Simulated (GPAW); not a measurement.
An input for GPAW 26.7.0 (KCl (Fm-3m)):

```python
import json
import numpy as np
from gpaw.mpi import world
from gpaw.response.g0w0 import G0W0

gw = G0W0('full.gpw',
    filename='gw',
    kpts=[0],
    bands=(6, 10),
    ecut=150,
    nbands=259,
    integrate_gamma='WS',
    ppa=True)
gw.calculate()
res = {mode: {k: v for k, v in r.items() if k != 'sigma_eskwn'}
       for mode, r in gw.all_results.items()}

if world.rank == 0:
    with open('result.json', 'w') as f:
        json.dump(res, f, default=lambda x: x.tolist())
```

```sh
mpirun -n 8 gpaw python run.py
```

The stored states that it reads are on a 4×4×4 mesh. It takes space group Fm-3m (No. 225, cubic). The conventional cell has a = 6.293 Å, b = 6.293 Å, c = 6.293 Å, α = 90.00°, β = 90.00°, γ = 90.00°. Nearest to K lie 6 Cl at 3.15 Å. Nearest to Cl lie 6 K at 3.15 Å. Farther neighbours and most contacts between anions are not listed.

Q: Estimate wall time and host memory on 8 MPI ranks of Arm Neoverse V2, shared host.

It took 58 s; on shared hardware allow 29 s to 1.9 min. Peak host memory was 2.4 GiB.

The screening grows as filled bands × empty bands × pairs of k points, times the square of the screening basis for the matrix.

[Paths, hosts, dates, memory and timing lines, banners, echoed tables and standing remarks are left out of the program output.]

[Logs are printed without paths, hosts, clocks, repeated set-up lines and the standing remarks that a program may print on its own settings, such as how far it seeks lower states.]

[Runs of the session that timed out or met a known fault of the program may be left out.]

[Hosts, paths, dates, database ids (printed as entryN), source tags and the programs' standing remarks are cut or masked in the printed files.]
